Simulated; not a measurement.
**Cu_i (void) in SrO (Fm-3m): charge-transition levels and formation energies**

Charge states of Cu_i (void) in SrO (Fm-3m), set against the band edges. Model: a cell of 54 host atoms with 1 Cu put in.

Calculated with an electronic-structure code; place-levels on r2SCAN runs: charge-transition levels and formation energies with image-charge correction and potential alignment at the atomic sites; PAW set soft_1.

## 1. The starting structure

The cell holds 55 atoms: 27 Sr, 27 O and 1 Cu. Cell: a = 10.947 Å, b = 10.947 Å, c = 10.947 Å, α = 60.0°, β = 60.0°, γ = 60.0°. It derives from SrO (space group Fm-3m). Nearest the centre at fractional (0.250, 0.250, 0.917): Cu55 at 0.00 Å, O26 at 2.23 Å, Sr1 at 2.23 Å, Sr11 at 2.23 Å, O20 at 2.23 Å, Sr23 at 2.23 Å, O8 at 2.23 Å, O30 at 2.23 Å.

Screening for the image-charge correction: ε∞ = 3.86, ε0 = 21.43, computed on the host (DFPT, PBEsol, on the r2SCAN cell), and a cell off the functional's own equilibrium shifts the ionic part.

The cell's shortest repeat is 10.9 Å.

## 2. The runs of each charge state

Levels follow from differences of total energies between charge states, each relaxed by itself.

Random displacements of about 0.05 Å break the site symmetry at the start, so that the relaxation can reach a distorted minimum if there is one. Forces are taken at one point at (¼, ¼, ¼). The cell holds 1 electron fewer than the neutral one, with a uniform background that keeps it neutral on the whole.

The sampling was tested on the host first: at the k-points planned (1x1x1 shifted 0.25 0.25 0.25) its energy lies 0.003 eV an atom from the dense-mesh value, under the bound of 0.02 eV set for this test; that bounds the host's error, not the defect's.

One of the inputs; charge, spin and start change from state to state.

qp1.relax/input.yaml reads:

```yaml
crystal:
  lattice:
    - [0.0, 7.74040792, 7.74040792]
    - [7.74040792, 0.0, 7.74040792]
    - [7.74040792, 7.74040792, 0.0]
  atoms:
    - { symbol: Sr, position: [0.16666667, 0.16666667, 0.16666667] }
    - { symbol: O, position: [0.0, 0.0, 0.0] }
[... 1 atom line left out ...]
    - { symbol: O, position: [0.0, 0.0, 0.33333333] }
    - { symbol: Sr, position: [0.16666667, 0.16666667, 0.83333333] }
[... 1 atom line left out ...]
    - { symbol: Sr, position: [0.16666667, 0.5, 0.16666667] }
    - { symbol: O, position: [0.0, 0.33333333, 0.0] }
[... 1 atom line left out ...]
    - { symbol: O, position: [0.0, 0.33333333, 0.33333333] }
    - { symbol: Sr, position: [0.16666667, 0.5, 0.83333333] }
[... 2 atom lines left out ...]
    - { symbol: O, position: [0.0, 0.66666667, 0.0] }
[... 4 atom lines left out ...]
    - { symbol: Sr, position: [0.5, 0.16666667, 0.16666667] }
    - { symbol: O, position: [0.33333333, 0.0, 0.0] }
[... 1 atom line left out ...]
    - { symbol: O, position: [0.33333333, 0.0, 0.33333333] }
    - { symbol: Sr, position: [0.5, 0.16666667, 0.83333333] }
[... 2 atom lines left out ...]
    - { symbol: O, position: [0.33333333, 0.33333333, 0.0] }
[... 2 atom lines left out ...]
    - { symbol: Sr, position: [0.5, 0.5, 0.83333333] }
    - { symbol: O, position: [0.33333333, 0.33333333, 0.66666667] }
    - { symbol: Sr, position: [0.5, 0.83333333, 0.16666667] }
[... 6 atom lines left out ...]
    - { symbol: O, position: [0.66666667, 0.0, 0.0] }
[... 4 atom lines left out ...]
    - { symbol: Sr, position: [0.83333333, 0.5, 0.16666667] }
[... 4 atom lines left out ...]
    - { symbol: O, position: [0.66666667, 0.33333333, 0.66666667] }
[... 6 atom lines left out ...]
    - { symbol: Cu, position: [0.25, 0.25, 0.916667] }
  host:
    repeats: [3, 3, 3]
    atoms:
      - { symbol: Sr, position: [0.5, 0.5, 0.5] }
      - { symbol: O, position: [0.0, 0.0, 0.0] }
total_charge: 1
basis:
  ecutwfc: 500
  xc_grid: 2
hamiltonian:
  xc: r2scan
  pseudopotentials: { kind: paw, paw: { folder: soft_1 } }
kpoints:
  mp_grid: { grid: [1, 1, 1], shift: [0.25, 0.25, 0.25] }
scf:
  occupations: { method: fixed }
  max_iter: 60
output:
  forces: true
  charged_corrections:
    epsilon: 3.86
    static_epsilon: 21.43
    defect_position: [0.25, 0.25, 0.916667]
relax:
  f_tol: 0.02
  max_steps: 80
  random_displacement: { amplitude: 0.05, seed: 7983 }
checkpoint:
  write: "../qp1.relax.run"
  compress: false
  write_wavefunctions: true
  write_every: 100000
```

The run is started by

```console
dft run input.yaml --threads 4 --pin off --max-ram 15073MiB --backend cpu --events-out ev --progress --plain --runs-dir out
```

Defect states can disperse in a cell of this size, so the energy is taken again at a 2×2×2 shifted mesh, on the relaxed structure.

The run of this state that the levels use, under r2SCAN:

qp1.point/input.yaml reads:

```yaml
crystal:
  checkpoint: "../qp1.relax.run"
  host: checkpoint
total_charge: 1
basis:
  ecutwfc: 500
  xc_grid: 2
hamiltonian:
  xc: r2scan
  pseudopotentials: { kind: paw, paw: { folder: soft_1 } }
kpoints:
  mp_grid: { grid: [2, 2, 2], shift: [0.5, 0.5, 0.5] }
scf:
  occupations: { method: fermi_dirac, width: 0.01 }
  max_iter: 60
output:
  forces: true
  eigenvalues: true
  charged_corrections:
    epsilon: 3.86
    static_epsilon: 21.43
    defect_position: [0.25, 0.25, 0.916667]
  eigenstates: { localisation: true }
  populations: true
  band_densities: [{ bands: [v1, v1] }, { bands: [c1, c1] }]
  write_density: true
  write_potential: true
  volumetric_format: npy
  elf: true
checkpoint:
  read: "../qp1.relax.run"
  write: "../qp1.point.run"
  compress: false
  write_wavefunctions: false
  write_every: 100000
```

Relaxations under r2SCAN at one point at (¼, ¼, ¼); times on 4 threads of Arm Neoverse V1, shared host:

| charge | moment (μB) | occupations | outcome | steps | largest displacement against the far atoms (Å) | time |
| --- | --- | --- | --- | --- | --- | --- |
| 0 | 1 | fixed | converged | 6 | 0.29 | 5 min |
| +1 | 0 | fixed | converged | 5 | 0.28 | 2.1 min |
| +2 | 1 | fixed | converged | 18 | 0.51 | 18 min |

Single points under r2SCAN at a 2×2×2 shifted mesh; times on 4 threads of Arm Neoverse V1, shared host:

| charge | moment (μB) | occupations | outcome | time |
| --- | --- | --- | --- | --- |
| 0 | 1 | fermi-dirac | converged | 5.6 min |
| +1 | 0 | fermi-dirac | converged | 2.4 min |
| +2 | 1 | fermi-dirac | converged | 4.9 min |

Distances (Å) from Cu55 to the nearest atoms after relaxation with r2SCAN:

| charge | moment (μB) | 1. | 2. | 3. | 4. | 5. | 6. |
| --- | --- | --- | --- | --- | --- | --- | --- |
| 0 | 1 | O 2.15 | O 2.15 | O 2.15 | O 2.16 | Sr 2.51 | Sr 2.51 |
| +1 | 0 | O 2.11 | O 2.12 | O 2.12 | O 2.12 | Sr 2.51 | Sr 2.51 |
| +2 | 1 | O 1.91 | O 1.91 | O 1.97 | O 2.33 | Sr 2.48 | Sr 2.58 |

## 3. place-levels, r2SCAN

A charged cell interacts with its images and the background, and its potential has another zero than the host's. place-levels removes the first by a point-charge model, screened by the static dielectric constant since the ions have relaxed around the charge, and the second by comparing potentials at atoms far from the defect.

The host is a run of the defect-free crystal in the same cutoffs, grids and k-points, so that basis and sampling errors cancel in part in the differences. Its band edges come from a run of the primitive cell that searches the zone for them. Chemical potentials are energies per atom of Cu (fcc), run with the same functional and cutoff.

levels.point.yaml reads:

```yaml
host:
  run: host.point.run
  levels_from: { run: edges.point.run }
states: [q0_M1.point.run, qp1.point.run, qp2_M1.point.run]
geometry_from:
  q0_M1.point.run: q0_M1.relax.run
  qp1.point.run: qp1.relax.run
  qp2_M1.point.run: qp2_M1.relax.run
chemical_potentials:
  Cu:
    energy: -6631.253193
    dataset: "<sha256 of the dataset>"
epsilon: 3.86
static_epsilon: 21.43
vertical:
  - { from: qp1.point.run, to: qp1.point_neutral.run }
  - { from: qp2_M1.point.run, to: qp2_M1.point_neutral.run }
```

The run is started by

```console
dft place-levels levels.point.yaml -- --threads 4 --pin off --max-ram 15073MiB
```

Numbers of over 12 decimals in the logs are rounded to 6 here.

What it wrote:

```text
[... repeated set-up lines and file paths are left out, and long positions are rounded to six places ...]
(+2/+1) 0.427 eV above the valence edge, 3.372 eV under the conduction edge
(+1/0) 3.854 eV above the valence edge (+3.921 eV without the band-filling correction), in the conduction band
formation energy of charge +2: +1.497 eV with the Fermi level at the valence edge
formation energy of charge +1: +1.924 eV with the Fermi level at the valence edge
formation energy of charge 0: +5.778 eV with the Fermi level at the valence edge
vertical +1 to 0: no energy, since no alignment is typed
  the change from vertical[0].from (qp1.point.run) to vertical[0].to (qp1.point_neutral.run): by its potential at epsilon 3.86 it stands at 0.147 0.148 0.817, with an rms radius of about 6.9 Å (4.0 4.0 4.0 Å across the planes of the cell's vectors); [...]
vertical +2 to 0: no energy, since no alignment is typed
  the change from vertical[1].from (qp2_M1.point.run) to vertical[1].to (qp2_M1.point_neutral.run): by its spins about the atoms it stands at 0.252 0.240 0.907, with an rms radius of about 0.0 Å (0.0 0.0 0.0 Å across the planes of the cell's vectors); [...]
  edges by r2scan of host.levels_from (edges.point.run), its mesh sampled to repeats of 32.84 Å (the valence edge +0.086 eV and the conduction edge -0.223 eV from those of the host's own run), gap 3.799 eV; the host is sampled to repeats of 21.89 Å
  the defect's cells are sampled to repeats of 21.89 Å, like sampling
  charge +2: -118075.7354 eV with its correction of +0.991 eV, at epsilon 21.43, aligned at sites: +0.2964 eV, mean over 22 atomic sites at or beyond 5.47 Å from the defect at [0.2500, 0.2500, 0.9167], with +0.000000 for the charge's moments and without [...]
  charge +1: -118067.7922 eV with its correction of +0.360 eV, at epsilon 21.43, aligned at sites: +0.2607 eV, mean over 22 atomic sites at or beyond 5.47 Å from the defect at [0.2500, 0.2500, 0.9167], with +0.000000 for the charge's moments and without [...]
  charge 0: +0.000 eV for its dipole among its images, +0.000 omitted
  of states[2] (qp2_M1.point.run): its alignment with the host at atomic sites is doubtful: the mean over the far sites moves by -0.0586 eV from their farther parts to their nearer, more than 0.05 eV. [...]
  of states[1] (qp1.point.run): how wide its charge is, is not read beside other atoms or cores, and a band state would take no correction. [...]
  of states[0] (q0_M1.point.run): a band-filling correction moves a carrier to the host's band edge, which changes its energy by -0.067 eV; [...]
  of vertical[0].from (qp1.point.run): its displacements don't fall off away from the defect: farther atoms stand 0.018 Å off the host's places. [...]
  vertical[0].to (qp1.point_neutral.run): levels filled in part (TS 0.001 eV): its energy is of no whole electron's
  of vertical[0].to (qp1.point_neutral.run): its displacements don't fall off away from the defect: farther atoms stand 0.018 Å off the host's places. [...]
  of vertical[1].from (qp2_M1.point.run): its displacements don't fall off away from the defect: farther atoms stand 0.034 Å off the host's places. [...]
  vertical[1].to (qp2_M1.point_neutral.run): levels filled in part (TS 0.004 eV): its energy is of no whole electron's
  of vertical[1].to (qp2_M1.point_neutral.run): its displacements don't fall off away from the defect: farther atoms stand 0.034 Å off the host's places. [...]
```

Elapsed: 0.44 s, on 4 threads of Arm Neoverse V1, shared host.

Levels between the charges placed, in eV above the valence top:

|  | gap (eV) | (+2/+1) | (+1/0) |
| --- | --- | --- | --- |
| r2SCAN | 3.80 | 0.43 | 3.85 |

Corrections by state:

| charge | moment (μB) | image terms and alignment (eV) | band filling (eV) | ε used | over the lowest of its charge, as the program ranks them, band filling apart (eV) |
| --- | --- | --- | --- | --- | --- |
| +2 | 1.0 | 0.991 | - | 21.43 | 0.000 |
| +1 | 0.0 | 0.360 | - | 21.43 | 0.000 |
| 0 | 1.0 | 0.000 | -0.067 | - | 0.000 |

The charged structures listed were also run neutral, and place-levels reads from each pair, by the potential or the spins, how wide the charge is by which they differ; that can be the carrier of either run.

| charge | rms radius (Å) | spread where it is widest against the cell (Å) | wide from (Å) | reading |
| --- | --- | --- | --- | --- |
| +2 | 0.0 | 0.00 | 1.55 | narrow |
| +1 | 6.9 | 4.02 | 1.55 | wide |

The neutral runs of these pairs need not share the spin of the lowest neutral state, and very wide values only mean spread over the cell.

From the program's caveats on the states, each cut to its opening words:

- charge +2 (1 μB): its alignment with the host at atomic sites is doubtful: the mean over the far sites moves by -0.0586 eV from their farther parts to their nearer, more than [...]
- charge +2 (1 μB): its displacements don't fall off away from the defect: farther atoms stand 0.034 Å off the host's places
- charge +2 (1 μB), 0 (1 μB): flagged: stability check not made
- charge +1: how wide its charge is, is not read beside other atoms or cores, and a band state would take no correction
- charge +1: its alignment with the host at atomic sites is doubtful: the mean over the far sites moves by -0.0853 eV from their farther parts to their nearer, more than [...]
- charge +1: its displacements don't fall off away from the defect: farther atoms stand 0.018 Å off the host's places
- charge 0 (1 μB): a band-filling correction moves a carrier to the host's band edge, which changes its energy by -0.067 eV
- charge 0 (1 μB): its alignment with the host at atomic sites is doubtful: the mean over the far sites moves by -0.0828 eV from their farther parts to their nearer, more than [...]
- charge 0 (1 μB): its displacements don't fall off away from the defect: farther atoms stand 0.023 Å off the host's places
- charge 0 (1 μB): its moments are held at its close (magnetization.spin_locking), by a field of 0.058 eV a Bohr magneton, and its energy and levels are of the state that this [...]

The host's formation energy from the elements is -2.976 eV per atom; it sets how far the chemical potentials can move.

Limit set by the element alone; other compounds of these elements are not counted. Chemical potentials from the elements' reference states: O 0.00 eV, Sr -5.95 eV, Cu 0.00 eV. Formation energy by charge state (O-rich; gap 3.80 eV):

| charge | at valence top (eV) | at conduction bottom (eV) | correction included (eV) |
| --- | --- | --- | --- |
| +2 | 1.50 | 9.09 | 0.99 |
| +1 | 1.92 | 5.72 | 0.36 |
| 0 | 5.78 | 5.78 | -0.07 |

| Fermi level (eV) | lowest formation energy (eV) |
| --- | --- |
| 0.00 | 1.50 |
| 0.35 | 2.19 |
| 0.69 | 2.61 |
| 1.04 | 2.96 |
| 1.38 | 3.30 |
| 1.73 | 3.65 |
| 2.07 | 4.00 |
| 2.42 | 4.34 |
| 2.76 | 4.69 |
| 3.11 | 5.03 |
| 3.45 | 5.38 |
| 3.80 | 5.72 |

Limit set by the element alone; other compounds of these elements are not counted. Chemical potentials from the elements' reference states: Sr 0.00 eV, O -5.95 eV, Cu 0.00 eV. Formation energies (Sr-rich), with the Fermi level at the valence top and at the conduction bottom (gap 3.80 eV):

| charge | at valence top (eV) | at conduction bottom (eV) | correction included (eV) |
| --- | --- | --- | --- |
| +2 | 1.50 | 9.09 | 0.99 |
| +1 | 1.92 | 5.72 | 0.36 |
| 0 | 5.78 | 5.78 | -0.07 |

(Fermi level (eV), lowest formation energy (eV)): (0.00, 1.50), (0.35, 2.19), (0.69, 2.61), (1.04, 2.96), (1.38, 3.30), (1.73, 3.65), (2.07, 4.00), (2.42, 4.34), (2.76, 4.69), (3.11, 5.03), (3.45, 5.38), (3.80, 5.72)

## 4. The same at the relaxations' own k-points

The relaxations' own energies give the levels at their sampling, for comparison.

levels.relax_mesh.yaml reads:

```yaml
host:
  run: host.relax.run
  levels_from: { run: edges.relax.run }
states: [q0_M1.relax.run, qp1.relax.run, qp2_M1.relax.run]
chemical_potentials:
  Cu:
    energy: -6631.253193
    dataset: "<sha256 of the dataset>"
```

The run is started by

```console
dft place-levels levels.relax_mesh.yaml -- --threads 4 --pin off --max-ram 15073MiB
```

What it wrote:

```text
(+2/+1) 0.467 eV above the valence edge, 3.332 eV under the conduction edge
[...]
formation energy of charge +2: +1.451 eV with the Fermi level at the valence edge
formation energy of charge +1: +1.918 eV with the Fermi level at the valence edge
formation energy of charge 0: +5.780 eV with the Fermi level at the valence edge
  edges by r2scan of host.levels_from (edges.relax.run), its mesh sampled to repeats of 32.84 Å (the valence edge +0.075 eV and the conduction edge -0.477 eV from those of the host's own run), gap 3.799 eV; the host is sampled to repeats of 10.95 Å
[... the lines on each state left out ...]
```

It took 0.17 s on 4 threads.

Levels between neighbouring charges, in eV above the valence top:

|  | gap (eV) | (+2/+1) | (+1/0) |
| --- | --- | --- | --- |
| one point at (¼, ¼, ¼) | 3.80 | 0.47 | 3.86 |
| a 2×2×2 shifted mesh | 3.80 | 0.43 | 3.85 |

Going from one point at (¼, ¼, ¼) to a 2×2×2 shifted mesh moves the levels that carry no band-filling term by up to 0.04 eV and formation energies against the elements by up to 0.05 eV; band-filling terms, which differ between samplings, are in these energies.

## 5. Results

```json
{
  "gap of the host": "3.80 eV (r2SCAN)",
  "level (plus 2/plus 1)": "0.43 eV above the valence top",
  "level (plus 1/0)": "3.85 eV above the valence top, past the conduction bottom (3.92 eV above the valence top without the band-filling term)",
  "lowest of the charges placed, just above the valence top (0.02 eV)": "+2",
  "lowest of the charges placed, just below the conduction bottom (0.02 eV)": "+1",
  "lowest formation energy at mid-gap of the charges run, O-rich": "3.82 eV",
  "lowest formation energy at mid-gap of the charges run, Sr-rich": "3.82 eV"
}
```

What this shows: Of the charges placed (0, +1 and +2), the lowest changes at 0.43 eV (+2/+1) above the valence top, in a gap of 3.80 eV. (+2/+1) lies nearer to a band edge than the share of the finite-size correction in it (0.63 eV), and that correction holds for a localised charge alone. Charges above +2 and below 0 were not placed, so these runs say nothing of levels that involve them. States placed: +2 at 1 μB; +1 at 0 μB; 0 at 1 μB. Other spin states or structures, where not listed, weren't placed. The program finds carriers beyond a band edge of the host and adds a band-filling term at charge 0 (-0.07 eV); steps to such a charge show no bound level, and a defect level inside a band would be read the same way. Cu is taken at its element; compounds, which aren't counted here, bound the chemical potentials and would shift these formation energies. Going from one point at (¼, ¼, ¼) to a 2×2×2 shifted mesh moves the levels that carry no band-filling term by up to 0.04 eV and formation energies against the elements by up to 0.05 eV; band-filling terms, which differ between samplings, are in these energies. The program doubts the alignment of potentials for at least one state, a sign that the cell is small. Keep in mind: r2SCAN makes the gap too small and tends to spread out bound carriers; where a gas molecule sets a chemical potential or the host's formation energy, its binding is uncorrected; force components of up to 0.11 eV/Å remain in a run at the final settings.

[Logs are printed without paths, hosts, clocks, repeated set-up lines and the standing remarks that a program may print on its own settings, such as how far it seeks lower states.]

[Hosts, paths, dates, database ids (printed as entryN), source tags and the programs' standing remarks are cut or masked in the printed files.]

[Where a table of states has a column of steps, it counts the stored structures, which are thinned; the runs took as many ionic steps or more.]

[A defect's name tells the site on which it was built; relaxed atoms can leave that site.]

[For some hosts the program warned that the k-mesh of the response run may be too coarse for force constants and the static dielectric constant; such warnings are not shown here.]
